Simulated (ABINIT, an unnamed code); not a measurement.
# AlAs (F-43m): third-order response, part 3 of 3

Which lines does AlAs (F-43m) show in Raman and infrared spectra?

ABINIT 10.8.3; DFT LDA, scalar-relativistic, plane waves, PseudoDojo norm-conserving pseudopotentials.

So far. Step 5 (Zone-centre response): The acoustic modes at Γ come out as far as 1.4 cm⁻¹ from zero, where they should vanish, a small numerical error; the Born charges miss their sum rule by 0.082 e, too much: mesh or cutoff is short for the field response. Step 6 (Modes with the sum rule): Before neutrality was imposed the Born charges missed it by 0.082 e, so ε₀, the LO modes and the intensities above are not converged in mesh or cutoff.

## (7) The same in the unnamed code

A second program on the same cell, potentials, cutoff and meshes tests the implementation of the phonon response, not its convergence. Its field response is summed in its own way.

This step: DFT LDA, scalar-relativistic, plane waves, PseudoDojo norm-conserving pseudopotentials (unnamed code).

The input, input.yaml:

```yaml
crystal:
  lattice:
    - [0.0, 2.8132765387, 2.8132765387]
    - [2.8132765387, 0.0, 2.8132765387]
    - [2.8132765387, 2.8132765387, 0.0]
  atoms:
    - { symbol: Al, position: [0.0, 0.0, 0.0] }
    - { symbol: As, position: [0.25, 0.25, 0.25] }
kpoints:
  mp_grid: { grid: [8, 8, 8] }
hamiltonian:
  xc: lda
  pseudopotentials: { kind: nc, accuracy: standard }
scf:
  occupations: { method: fixed }
output:
  eigenvalues: true
basis:
  ecutwfc: 925.187
phonons:
  method: dfpt
  dielectric: true
  rigid_motions: translations
  raman: true
```

The run is started by

```sh
$ dft run input.yaml --threads 8 --pin off --max-ram 16384MiB --backend cpu --events-out ev --progress --plain --runs-dir out
```

What it wrote:

```text
Warning: basis.ecutwfc = 925.187 eV is below the records' recommended 1088.45545 eV, and the density's cutoff is lower with it unless basis.ecutrho_ratio is high enough to keep the records' density cutoff: compare with a run at a higher cutoff
Engine: dft, aarch64-unknown-linux-gnu
Pseudopotentials: kind: nc
Pseudopotential: Al, nc, valence charge 3, recommended cutoff 598.650497 eV (normal), Al.nc.paw (PseudoDojo's, or run here from an input of PseudoDojo's; its table is named by hamiltonian.pseudopotentials.accuracy)
Pseudopotential: As, nc, valence charge 15, recommended cutoff 1088.45545 eV (normal), As.nc.paw (PseudoDojo's, or run here from an input of PseudoDojo's; its table is named by hamiltonian.pseudopotentials.accuracy)
Functional definition: SPW92
  exchange = slater_x
  correlation = pw_c
Crystal: 2 atoms, lattice volume = 44.531 Å³
Basis set: ecut = 925.187 eV, 2741 PW (Γ), exchange–correlation on 80×80×80 points (8 copies of the dense FFT grid, shifted against one another)
Bands: 13, of which v1, the nominal top of the filled ones, is band 9 counted from 1 (8 counted from 0)
Symmetry: 24 space group operations
k-points: 95 of 512 (irreducible under 4 space group operations, time reversal used)
Non-local potential: Al, projectors of the file, l = 0: 2, l = 1: 2, l = 2: 2
Non-local potential: As, projectors of the file, l = 0: 2, l = 1: 2, l = 2: 2
Initial density: superposition of atomic densities (chi_scale 0.1, normalization cell, long waves kept (reshape's long-wave potential 0.00 eV rms))
Initial wavefunctions: pseudopotential atomic-orbital guess
Functional: x = slater, c = lda
SCF iter   1: F=—  HF=-2948.964079 eV  |F-HF|=—  |Δ(HF+E_count)|=         —  Δρ=3.91e-2  dr2=6.91e-1  ethr=3.10e-3  ⟨swp⟩=5.0  Hψ=6474  notcnv=0  defer=178
preconditioner: auto → none  [insulator: Δε(μ)=1.820 eV  Ē_g=10.198 eV  n_scr=14 (ndim 8)  ℏωp=15.7 eV  f_vac=0.000  ε∞_Penn≈3.4]
SCF iter   2: F=—  HF=-2948.774608 eV  |F-HF|=—  |Δ(HF+E_count)|=   1.89e-1  Δρ=1.64e-2  dr2=8.96e-2  ethr=3.10e-3  ⟨swp⟩=2.0  Hψ=2199  notcnv=0  defer=176
SCF iter   3: F=—  HF=-2948.754310 eV  |F-HF|=—  |Δ(HF+E_count)|=   2.03e-2  Δρ=3.99e-3  dr2=5.95e-3  ethr=4.98e-4  ⟨swp⟩=3.0  Hψ=2292  notcnv=0  defer=180
SCF iter   4: F=—  HF=-2948.752771 eV  |F-HF|=—  |Δ(HF+E_count)|=   1.54e-3  Δρ=1.02e-3  dr2=1.35e-4  ethr=3.31e-5  ⟨swp⟩=2.1  Hψ=1753  notcnv=0  defer=184
SCF iter   5: F=—  HF=-2948.752748 eV  |F-HF|=—  |Δ(HF+E_count)|=   2.37e-5  Δρ=4.75e-5  dr2=4.59e-7  ethr=7.48e-7  ⟨swp⟩=2.8  Hψ=2174  notcnv=0  defer=180
SCF iter   6: F=—  HF=-2948.752748 eV  |F-HF|=—  |Δ(HF+E_count)|=   1.56e-7  Δρ=8.36e-6  dr2=8.80e-9  ethr=2.55e-9  ⟨swp⟩=2.7  Hψ=2177  notcnv=0  defer=180
SCF iter   7: F=-2948.752748 eV  HF=-2948.752748 eV  |F-HF|=2.91e-11  |Δ(HF+E_count)|=   1.33e-9  Δρ=5.38e-7  dr2=5.67e-11  ethr=1.00e-12  ⟨swp⟩=9.8  Hψ=10128  notcnv=0
SCF 1 converged in 7 iterations: F = -2948.752748 eV  dr2 = 5.67e-11
DFPT response loops at Γ: preconditioner auto → none (the input reference at scf.mixing.eps_inf says where Resta's filter doesn't serve); β = 0.50; Broyden in place of MSR1
── the response to a field inside a basis, on 10×10×10 k-points: an SCF that follows is theirs, and a resumed run solves both again ──
Bands: 10, of which v1, the nominal top of the filled ones, is band 9 counted from 1 (8 counted from 0)
k-points: 110
Initial density: handed on by an earlier stage of this run
Initial wavefunctions: pseudopotential atomic-orbital guess (no wavefunctions were taken with the density)
Eigensolver: Dense (110 Hₖ)
SCF iter   1: F=—  HF=-2948.873487 eV  |F-HF|=—  |Δ(HF+E_count)|=         —  Δρ=5.07e-3  dr2=1.57e-3  ethr=1.00e-1
preconditioner: auto → none  [insulator: Δε(μ)=1.472 eV  Ē_g=7.724 eV  n_scr=14 (ndim 8)  ℏωp=15.7 eV  f_vac=0.002  ε∞_Penn≈5.2]
SCF iter   2: F=—  HF=-2948.872680 eV  |F-HF|=—  |Δ(HF+E_count)|=   8.07e-4  Δρ=2.08e-3  dr2=1.89e-4  ethr=8.73e-6
SCF iter   3: F=—  HF=-2948.872583 eV  |F-HF|=—  |Δ(HF+E_count)|=   9.71e-5  Δρ=3.66e-4  dr2=7.04e-6  ethr=1.05e-6
SCF iter   4: F=—  HF=-2948.872581 eV  |F-HF|=—  |Δ(HF+E_count)|=   1.96e-6  Δρ=1.05e-4  dr2=4.99e-7  ethr=3.91e-8
SCF iter   5: F=—  HF=-2948.872581 eV  |F-HF|=—  |Δ(HF+E_count)|=   1.45e-7  Δρ=7.38e-6  dr2=2.48e-9  ethr=2.77e-9
SCF iter   6: F=-2948.872581 eV  HF=-2948.872581 eV  |F-HF|=4.55e-12  |Δ(HF+E_count)|=  7.19e-11  Δρ=7.25e-7  dr2=4.55e-11  ethr=1.38e-11
SCF 1 converged in 6 iterations: F = -2948.872581 eV  dr2 = 4.55e-11
DFPT response loops at Γ: mixed as the last ones told, above
DFPT response loops at Γ: mixed as the last ones told, above
WARN: field response: ε∞ stands inside a basis, on 10×10×10 points; the force constants stand on the 8×8×8 k-mesh, whose period is 11.24 times the interband length at k = (0.0000, 0.0000, 0.0000), direct gap 1.980 eV, under 14: take them and everything formed from them as unconverged, and compare with a denser kpoints.mp_grid
SCF converged after 7 iterations
Free energy (F): -2948.752748 eV
Harris-Foulkes:  -2948.752748 eV  (|F-HF|=2.91e-11)
Internal energy: -2948.752748 eV  (E = F + TS)
E sigma→0 (E₀):  -2948.752748 eV
Fermi energy:    6.450339 eV
--- Per-component energies (eV) ---
  E_band       = -267.869022
  E_kinetic    = 2090.274671
  E_local      = -2551.868231  (includes V_loc(G=0)·N_el)
  E_nonlocal   = -1369.132677
  E_hartree    = 1013.776052
  E_xc         = -666.602280
  E_vxc        = -464.694570  (∫ρ·V_xc dr)
  E_ewald      = -1465.200283
  E_smearing   = -0.000000  (= −TS)
  E_closure    = -0.000000  (closes the sum)
  Σ components = -2948.752748   (vs F -2948.752748, Δ=0.00e0)
--- Band table (eV; the first three rows and the last of 95) ---
  k-point 0: bands = [... 5 lower, -5.5692, 6.4503, 6.4503, 6.4503, 8.4303, 10.7515, 10.7515, 10.7515]
  k-point 1: bands = [... 5 lower, -5.4139, 4.9879, 6.2867, 6.2867, 9.2003, 11.0356, 11.0356, 11.1392]
  k-point 2: bands = [... 5 lower, -4.9827, 3.0001, 5.9647, 5.9647, 9.0167, 11.3746, 11.3746, 12.8787]
  k-point 94: bands = [... 5 lower, -3.5347, 1.3070, 3.1891, 3.5561, 10.7244, 12.1168, 12.1429, 12.4736]
--- Phonons (Γ-DFPT): 2 representative perturbations + reference, on 95 of 512 k-points (Σ response iterations 6) ---
  k mesh reduced under 4 symmetry operations, with k and −k counted as one. Each operation leaves every solved perturbation unchanged. A smaller set is not considered because the run solves the response to a homogeneous field
  ASR residual: 9.111e-4 → 0.000e0 eV/Å²; symmetrization residual: 2.063e-5 eV/Å²
  ASR residual per site (eV/Å²): 1.06e-4 9.11e-4
  Γ frequencies (cm⁻¹): 0.00 0.00 0.00 358.41 358.41 358.41
  ε∞ (high-frequency dielectric tensor):
        9.399224    -0.000000     0.000000
       -0.000000     9.399224     0.000000
        0.000000     0.000000     9.399224
  ε⁰ (static dielectric tensor: ions relaxed, cell fixed):
       11.371134    -0.000000     0.000000
       -0.000000    11.371134    -0.000000
        0.000000    -0.000000    11.371134
  ε⁰ − ε∞ (ionic part):
        1.971911    -0.000000     0.000000
       -0.000000     1.971911    -0.000000
        0.000000    -0.000000     1.971911
  softest optical mode at Γ: 358.41 cm⁻¹; the repairs (sum rule, projections) moved no ω² at Γ by more than (2.13 cm⁻¹)²
  Born effective charges Z* (e; rows j = field, columns β = displacement):
    site 0:
         2.13249    0.00000    0.00000
        -0.00000    2.13249   -0.00000
         0.00000    0.00000    2.13249
    site 1:
        -2.13249   -0.00000   -0.00000
         0.00000   -2.13249    0.00000
        -0.00000   -0.00000   -2.13249
  Z* charge neutrality: 1.095e-3 e pre-enforcement
  solved inside a basis spanned on kpoints, on 10×10×10 k-points transformed towards the longest dipole: ε∞ is read to err by 3.0e-2, Z* by 1.7e-2 e (field_mesh: kpoints solves on kpoints); Z* is corrected for what the basis lacks
  Raman tensors (in the event stream and the table raman_tensors.tsv): an entry may err by 1.8e-2 Å², one of the second-order susceptibility by 1.6e-1 pm/V (basis, points and sum rule); their sum over the sites missed zero by 2.819e-4 Å² ahead of its enforcement
  optical modes at Γ without the LO–TO term, one row a degenerate level:
      ω (cm⁻¹)  modes    IR ((D/Å)²/amu)  static Raman (Å⁴/amu)  depolarisation
        358.41      3            15.8662               213.5533           0.750
  optical modes at Γ + LO–TO along q̂ = [1.0000, 0.0000, 0.0000]:
      ω (cm⁻¹)  modes    IR ((D/Å)²/amu)  static Raman (Å⁴/amu)  depolarisation
        358.41      2            10.5774               142.3689           0.750
        394.22      1             5.2887               176.7181           0.750
  optical modes at Γ + LO–TO along q̂ = [0.0000, 1.0000, 0.0000]:
      ω (cm⁻¹)  modes    IR ((D/Å)²/amu)  static Raman (Å⁴/amu)  depolarisation
        358.41      2            10.5774               142.3689           0.750
        394.22      1             5.2887               176.7181           0.750
  optical modes at Γ + LO–TO along q̂ = [0.0000, 0.0000, 1.0000]:
      ω (cm⁻¹)  modes    IR ((D/Å)²/amu)  static Raman (Å⁴/amu)  depolarisation
        358.41      2            10.5774               142.3689           0.750
        394.22      1             5.2887               176.7181           0.750
```

The job ended after 50 s (8 threads of Arm Neoverse V2, shared host; peak memory 1.5 GiB).

This step gave:

- sum-rule residual before enforcement: 9.11e-4 eV/Å²
- miss of the charge sum rule: 0.001095 e
- estimated error of the dielectric tensor: 0.02965
- estimated error of the Born charges: 0.01666 e
- mean high-frequency dielectric constant: 9.399
- largest Born charge in size (third of the trace): 2.132 e
- mean static dielectric constant: 11.37
- highest mode moved by the LO-TO term: 394.2 cm⁻¹

Transverse modes. Lines of the infrared spectrum (strongest = 100):

```tsv
position (cm⁻¹)	label	IR intensity ((D/Å)²/amu), degenerate modes summed, relative
358	T2	100
```

Activity x (w_L - w)^4 (n + 1)/w, 532 nm, 300 K. Raman lines, with heights relative to the strongest:

```tsv
position (cm⁻¹)	label	Stokes intensity, strongest 100
358	T2	100
```

The log warns that the force constants on this k mesh are to be taken as unconverged.

## (8) Side by side: ABINIT PseudoDojo and the unnamed code, PseudoDojo

Numbers from this step:

```
root-mean-square difference : 0 cm⁻¹
largest difference          : 0 cm⁻¹
```

Frequencies side by side, by row:

```tsv
q (reciprocal lattice)	mode	ABINIT PseudoDojo (cm⁻¹)	unnamed code, PseudoDojo (cm⁻¹)
0 0 0	1	0	0
0 0 0	2	0	0
0 0 0	3	0	0
0 0 0	4	358.4	358.4
0 0 0	5	358.4	358.4
0 0 0	6	358.4	358.4
```

The two runs side by side. Further quantities:

```tsv
quantity	ABINIT PseudoDojo	unnamed code, PseudoDojo
mean ε∞	9.964	9.399
largest Born charge in size (e; the first before, the second after the charge sum rule)	2.198	2.132
summed IR intensity ((D/Å)²/amu)	16.24	15.87
summed Raman activity (Å⁴/amu)	285.6	213.6
```

At the zone centre the largest difference (acoustic modes at Γ apart) is 0.003 % of the highest mode; the summed Raman activity differs by 34 %.

## (9) Outcome

```json
{"space group after relaxation": "F-43m", "volume per atom": "22.3 Å³", "highest optical zone-centre mode (no LO-TO term)": "358.4 cm⁻¹", "highest mode moved by the LO-TO term (probably not converged in the k mesh)": "393.0 cm⁻¹", "mean high-frequency dielectric constant (probably not converged in the k mesh)": "9.96", "largest Born charge in size (third of the trace) (probably not converged in the k mesh)": "2.20 e", "mean static dielectric constant (probably not converged in the k mesh)": "12.0", "imaginary optical modes at the zone centre (no q mesh in this session)": "none", "largest difference from the unnamed code, PseudoDojo": "0 cm⁻¹"}
```

The largest Raman activity of AlAs (F-43m) lies at 358 cm⁻¹ and the strongest infrared line at 358 cm⁻¹ (transverse modes). At the LDA level the optical modes of AlAs (F-43m) at the zone centre (no LO-TO term) lie at 358 cm⁻¹. The base run prints -11 GPa, mostly the error of a finite basis; the relaxation, with a smoothed cutoff, had brought the cell to rest. An error of this size shows a cutoff that is short for these files. Along the directions run, the highest mode that the macroscopic field moves lies at 393 cm⁻¹. Lattice motion raises the mean dielectric constant from 9.964 to 11.98. The Born charges miss their sum rule by 0.082 e, a sign that the k mesh or the cutoff is short for the field response. The Raman intensities rest on static tensors of the transverse modes; green light lies near or above this gap, where resonance changes them. ε∞, the Born charges and what follows from them are probably not converged in the k mesh. The Lyddane-Sachs-Teller relation holds: (ωLO/ωTO)² is 1.20 and ε₀/ε∞ is 1.20. ABINIT PseudoDojo and the unnamed code, PseudoDojo agree to 0.01 cm⁻¹ (0.003 % of the highest mode compared) on all solved modes but the acoustic ones at Γ, without the LO-TO term. The highest LO mode, which hangs on the field response, is 393 against 394 cm⁻¹. The mean ε∞ is 9.964 against 9.399: the first is summed on the ground state's k mesh, while the unnamed code refines the mesh of its field response. These are harmonic frequencies at zero temperature: anharmonic shifts and linewidths and thermal expansion are left out. The unnamed code warns that the cutoff lies 15 % under the one recommended for these files; agreement at one cutoff is not convergence. The unnamed code's log warns that force constants on this k mesh are to be taken as unconverged, an error that the frequencies of both programs share.

[Host names and launcher messages were left out of these logs when they were recorded.]

[Logs are printed without paths, hosts, clocks, repeated set-up lines and the standing remarks that a program may print on its own settings, such as how far it seeks lower states.]

[Hosts, paths, dates, database ids (printed as entryN), source tags and the programs' standing remarks are cut or masked in the printed files.]
